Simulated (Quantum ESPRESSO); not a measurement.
**Magnetic state of HoIn3 from several starts**

A self-consistent run ends on one state, which hangs on the start. Several orders of HoIn3 are started in Quantum ESPRESSO and their energies compared.

Main program and level: Quantum ESPRESSO 7.5; PBE with U = 4.8 eV on Ho f (atomic projectors); plane waves with SSSP 1.3 efficiency PBE potentials, no spin-orbit coupling.

### Step 1. Starting point

It takes space group Pm-3m (No. 221, cubic). Conventional cell: a = 4.573 Å, b = 4.573 Å, c = 4.573 Å, α = 90.00°, β = 90.00°, γ = 90.00°. Ho has 12 In at 3.23 Å nearest. Nearest to In lie 4 Ho at 3.23 Å and 8 In at 3.23 Å. Farther neighbours are not listed.

The cell comes from the Crystallography Open Database.

### Step 2. Run 1, typed as ferro +

The signs are those of the starting moments on the seeded atoms, the atoms that are given a moment.

pw.in reads:

```
&CONTROL
  calculation = 'scf'
  prefix = 'pwscf'
  outdir = './tmp'
  pseudo_dir = './pseudo'
  disk_io = 'nowf'
/
&SYSTEM
  ibrav = 0
  celldm(1) = 8
  nat = 4
  ntyp = 2
  ecutwfc = 50
  ecutrho = 400
  nbnd = 41
  occupations = 'smearing'
  smearing = 'fd'
  degauss = 0.00999582
  nspin = 2
  starting_magnetization(1) = 0.1905
  starting_magnetization(2) = 0
/
&ELECTRONS
  conv_thr = 8d-09
  electron_maxstep = 150
  mixing_beta = 0.3
  diagonalization = 'paro'
/
ATOMIC_SPECIES
Ho    164.9303 Ho.paw.z_21.atompaw.wentzcovitch.v1.2.upf
In    114.8180 In.pbe-dn-rrkjus_psl.0.2.2.UPF
CELL_PARAMETERS alat
   1.0802619391423    0.0000000000000    0.0000000000000
   0.0000000000000    1.0802619391423    0.0000000000000
   0.0000000000000    0.0000000000000    1.0802619391423
ATOMIC_POSITIONS crystal
Ho      0.0000000000    0.0000000000    0.0000000000
In      0.0000000000    0.5000000000    0.5000000000
In      0.5000000000    0.0000000000    0.5000000000
In      0.5000000000    0.5000000000    0.0000000000
K_POINTS automatic
6 6 6 0 0 0
HUBBARD {atomic}
U Ho-4f 4.8000
```

The run is started by

```console
OMP_NUM_THREADS=1 mpirun -n 4 pw.x -nk 4 -in pw.in > pw.out
```

The program printed:

```text
Program PWSCF v.7.5 starts

     file Ho.paw.z_21.atompaw.wentzcovitch.v1.2.upf: wavefunction(s)  6S 0P 5D 0D 4F 0F renormalized
     file In.pbe-dn-rrkjus_psl.0.2.2.UPF: wavefunction(s)  5S renormalized
     Message from routine setup:
     using ibrav=0 with symmetry is DISCOURAGED, use correct ibrav instead

     K-points division:     npool     =       4
     Subspace diagonalization in iterative solution of the eigenvalue problem:

     G-vector sticks info
     --------------------
     sticks:   dense  smooth     PW     G-vecs:    dense   smooth      PW
     Sum        2377    1201    349                87271    31031    4945

     Using Slab Decomposition

     bravais-lattice index     =            0
     lattice parameter (alat)  =       8.0000  a.u.
     unit-cell volume          =     645.4419 (a.u.)^3
     number of atoms/cell      =            4
     number of atomic types    =            2
     number of electrons       =        60.00
     number of Kohn-Sham states=           41
     kinetic-energy cutoff     =      50.0000  Ry
     charge density cutoff     =     400.0000  Ry
     scf convergence threshold =      8.0E-09
     mixing beta               =       0.3000
     number of iterations used =            8  plain     mixing
     Exchange-correlation= PBE
                           (   1   4   3   4   0   0   0)
     Hubbard projectors: atomic
     Hubbard parameters of DFT+U (Dudarev formulation) in eV:
     U(Ho-4f) =  4.8000

     Internal variables: lda_plus_u =T, lda_plus_u_kind = 0

     Internal variables: orbital_resolved =F, hub_pot_fix =F, apply_U = F

     celldm(1)=   8.000000  celldm(2)=   0.000000  celldm(3)=   0.000000
     celldm(4)=   0.000000  celldm(5)=   0.000000  celldm(6)=   0.000000

     crystal axes: (cart. coord. in units of alat)
               a(1) = (   1.080262   0.000000   0.000000 )
               a(2) = (   0.000000   1.080262   0.000000 )
               a(3) = (   0.000000   0.000000   1.080262 )

     reciprocal axes: (cart. coord. in units 2 pi/alat)
               b(1) = (  0.925701  0.000000  0.000000 )
               b(2) = (  0.000000  0.925701  0.000000 )
               b(3) = (  0.000000  0.000000  0.925701 )

     PseudoPot. # 1 for Ho read from file:
     Ho.paw.z_21.atompaw.wentzcovitch.v1.2.upf
     Pseudo is Projector augmented-wave + core cor, Zval = 21.0
     Generated using ATOMPAW code
     Shape of augmentation charge: BESSEL
     Using radial grid of 1114 points,  8 beta functions with:
                l(1) =   0
                l(2) =   0
                l(3) =   1
                l(4) =   1
                l(5) =   2
                l(6) =   2
                l(7) =   3
                l(8) =   3
     Q(r) pseudized with 0 coefficients

     PseudoPot. # 2 for In read from file:
     In.pbe-dn-rrkjus_psl.0.2.2.UPF
     Pseudo is Ultrasoft + core correction, Zval = 13.0
     Generated using "atomic" code by A. Dal Corso  v.5.0.99 svn rev. 10869
     Using radial grid of 1241 points,  6 beta functions with:
                l(1) =   0
                l(2) =   0
                l(3) =   1
                l(4) =   1
                l(5) =   2
                l(6) =   2
     Q(r) pseudized with 0 coefficients

     atomic species   valence    mass     pseudopotential
     Ho               21.00   164.93030     Ho( 1.00)
     In               13.00   114.81800     In( 1.00)

     Starting magnetic structure
     atomic species   magnetization
     Ho              0.191
     In              0.000

     48 Sym. Ops., with inversion, found

   Cartesian axes

     site n.     atom                  positions (alat units)
         1        Ho     tau(   1) = (   0.0000000   0.0000000   0.0000000  )
         2        In     tau(   2) = (   0.0000000   0.5401310   0.5401310  )
         3        In     tau(   3) = (   0.5401310   0.0000000   0.5401310  )
         4        In     tau(   4) = (   0.5401310   0.5401310   0.0000000  )

     number of k points=    20  Fermi-Dirac smearing, width (Ry)=  0.0100
                       cart. coord. in units 2pi/alat
        k(    1) = (   0.0000000   0.0000000   0.0000000), wk =   0.0046296
        k(    2) = (   0.0000000   0.0000000   0.1542836), wk =   0.0277778
        k(    3) = (   0.0000000   0.0000000   0.3085671), wk =   0.0277778
        k(    4) = (   0.0000000   0.0000000  -0.4628507), wk =   0.0138889
        k(    5) = (   0.0000000   0.1542836   0.1542836), wk =   0.0555556
        [... 15 further k-points ...]

     Dense  grid:    87271 G-vectors     FFT dimensions: (  60,  60,  60)

     Smooth grid:    31031 G-vectors     FFT dimensions: (  40,  40,  40)

     Generating pointlists ...
     new r_m :   0.3151 (alat units)  2.5207 (a.u.) for type    1
     new r_m :   0.3151 (alat units)  2.5207 (a.u.) for type    2

     Initial potential from superposition of free atoms

     starting charge      59.9846, renormalised to      60.0000

     STARTING HUBBARD OCCUPATIONS:

     =================== HUBBARD OCCUPATIONS ===================
     ------------------------ ATOM    1 ------------------------
     Tr[ns(  1)] (up, down, total) =   7.00000  3.00000 10.00000
     Atomic magnetic moment for atom   1 =   4.00000
     [... lines left out ...]
     Number of occupied Hubbard levels =   10.0000

     Atomic wfc used for Hubbard projectors are NOT orthogonalized

     Starting wfcs are   59 randomized atomic wfcs
     Checking if some PAW data can be deallocated...

     Self-consistent Calculation

     iteration #  1     ecut=    50.00 Ry     beta= 0.30
     ParO style diagonalization
     ethr =  1.00E-02,  avg # of iterations =  6.8

     =================== HUBBARD OCCUPATIONS ===================
     ------------------------ ATOM    1 ------------------------
     Tr[ns(  1)] (up, down, total) =   7.01325  6.96905 13.98230
     Atomic magnetic moment for atom   1 =   0.04419
     [... lines left out ...]
     Number of occupied Hubbard levels =   13.9823

     total energy              =   -1258.60377158 Ry
     estimated scf accuracy    <       8.84219017 Ry

     total magnetization       =     0.33 Bohr mag/cell
     absolute magnetization    =     0.35 Bohr mag/cell

     iteration #  2     ecut=    50.00 Ry     beta= 0.30
     ParO style diagonalization
     ethr =  1.00E-02,  avg # of iterations = 12.6

     total energy              =   -1261.30669499 Ry
     estimated scf accuracy    <      98.36098550 Ry

     total magnetization       =     0.41 Bohr mag/cell
     absolute magnetization    =     0.42 Bohr mag/cell

     iteration #  3     ecut=    50.00 Ry     beta= 0.30
     ParO style diagonalization
     ethr =  1.00E-02,  avg # of iterations =  8.8

     total energy              =   -1263.68355217 Ry
     estimated scf accuracy    <       4.95873285 Ry

     total magnetization       =     5.26 Bohr mag/cell
     absolute magnetization    =     5.43 Bohr mag/cell

     [... further iterations left out ...]

     iteration # 32     ecut=    50.00 Ry     beta= 0.30
     ParO style diagonalization
     ethr =  1.25E-08,  avg # of iterations =  6.2

     total energy              =   -1264.21625326 Ry
     estimated scf accuracy    <       0.00000730 Ry

     total magnetization       =     4.01 Bohr mag/cell
     absolute magnetization    =     4.08 Bohr mag/cell

     iteration # 33     ecut=    50.00 Ry     beta= 0.30
     ParO style diagonalization
     ethr =  1.22E-08,  avg # of iterations =  6.6

     total energy              =   -1264.21624694 Ry
     estimated scf accuracy    <       0.00002706 Ry

     total magnetization       =     4.02 Bohr mag/cell
     absolute magnetization    =     4.08 Bohr mag/cell

     iteration # 34     ecut=    50.00 Ry     beta= 0.30
     ParO style diagonalization
     ethr =  1.22E-08,  avg # of iterations =  6.8

     total energy              =   -1264.21625279 Ry
     estimated scf accuracy    <       0.00004299 Ry

     total magnetization       =     4.01 Bohr mag/cell
     absolute magnetization    =     4.07 Bohr mag/cell

     iteration # 35     ecut=    50.00 Ry     beta= 0.30
     ParO style diagonalization
     ethr =  1.22E-08,  avg # of iterations =  5.5

     Magnetic moment per site  (integrated on atomic sphere of radius R)
     atom   1 (R=0.315)  charge= 19.1193  magn=  4.0049
     atom   2 (R=0.315)  charge= 11.8158  magn= -0.0061
     atom   3 (R=0.315)  charge= 11.8158  magn= -0.0061
     atom   4 (R=0.315)  charge= 11.8158  magn= -0.0061

     End of self-consistent calculation

     =================== HUBBARD OCCUPATIONS ===================
     ------------------------ ATOM    1 ------------------------
     Tr[ns(  1)] (up, down, total) =   7.01467  3.08300 10.09767
     Atomic magnetic moment for atom   1 =   3.93168
     [... lines left out ...]
     Number of occupied Hubbard levels =   10.0977

     [... lines left out ...]
     the Fermi energy is    12.9460 ev

!    total energy              =   -1264.21625737 Ry
     estimated scf accuracy    <          5.1E-09 Ry
     smearing contrib. (-TS)   =      -0.00944833 Ry
     internal energy E=F+TS    =   -1264.20680904 Ry

     The total energy is F=E-TS. E is the sum of the following terms:
     one-electron contribution =    -317.83889732 Ry
     hartree contribution      =     202.37952817 Ry
     xc contribution           =    -173.57603870 Ry
     ewald contribution        =    -489.99749028 Ry
     Hubbard energy            =       0.01120411 Ry
     one-center paw contrib.   =    -485.18511501 Ry

     total magnetization       =     4.02 Bohr mag/cell
     absolute magnetization    =     4.08 Bohr mag/cell

     convergence has been achieved in  35 iterations

=------------------------------------------------------------------------------=
   JOB DONE.
=------------------------------------------------------------------------------=
```

Wall time 4.3 min (4 MPI ranks of Arm Neoverse V1, shared host); peak memory 1.3 GiB; 17 min of CPU time.

Spin moment in the atom's sphere by atom:

| atom | spin moment in the atom's sphere (μB) |
| --- | --- |
| Ho1 | 4.00 |
| In2 | -0.01 |
| In3 | -0.01 |
| In4 | -0.01 |

Read from the output:

- smearing term TS: 0.1286 eV
- magnetization: 4.015 μB
- absolute magnetization: 4.076 μB
- final state: ferromagnetic

(Part 1 of 2 ends here.)

[Logs and program files are shortened in this print: banners, set-up blocks, solver, clock and traceback lines can be left out without a mark of their own.]

[Logs are printed without paths, hosts, clocks, repeated set-up lines and the standing remarks that a program may print on its own settings, such as how far it seeks lower states.]

[Hosts, paths, dates, database ids (printed as entryN), source tags and the programs' standing remarks are cut or masked in the printed files.]

[Where a cell is said to come from a database of computed structures, the database is the Materials Project.]
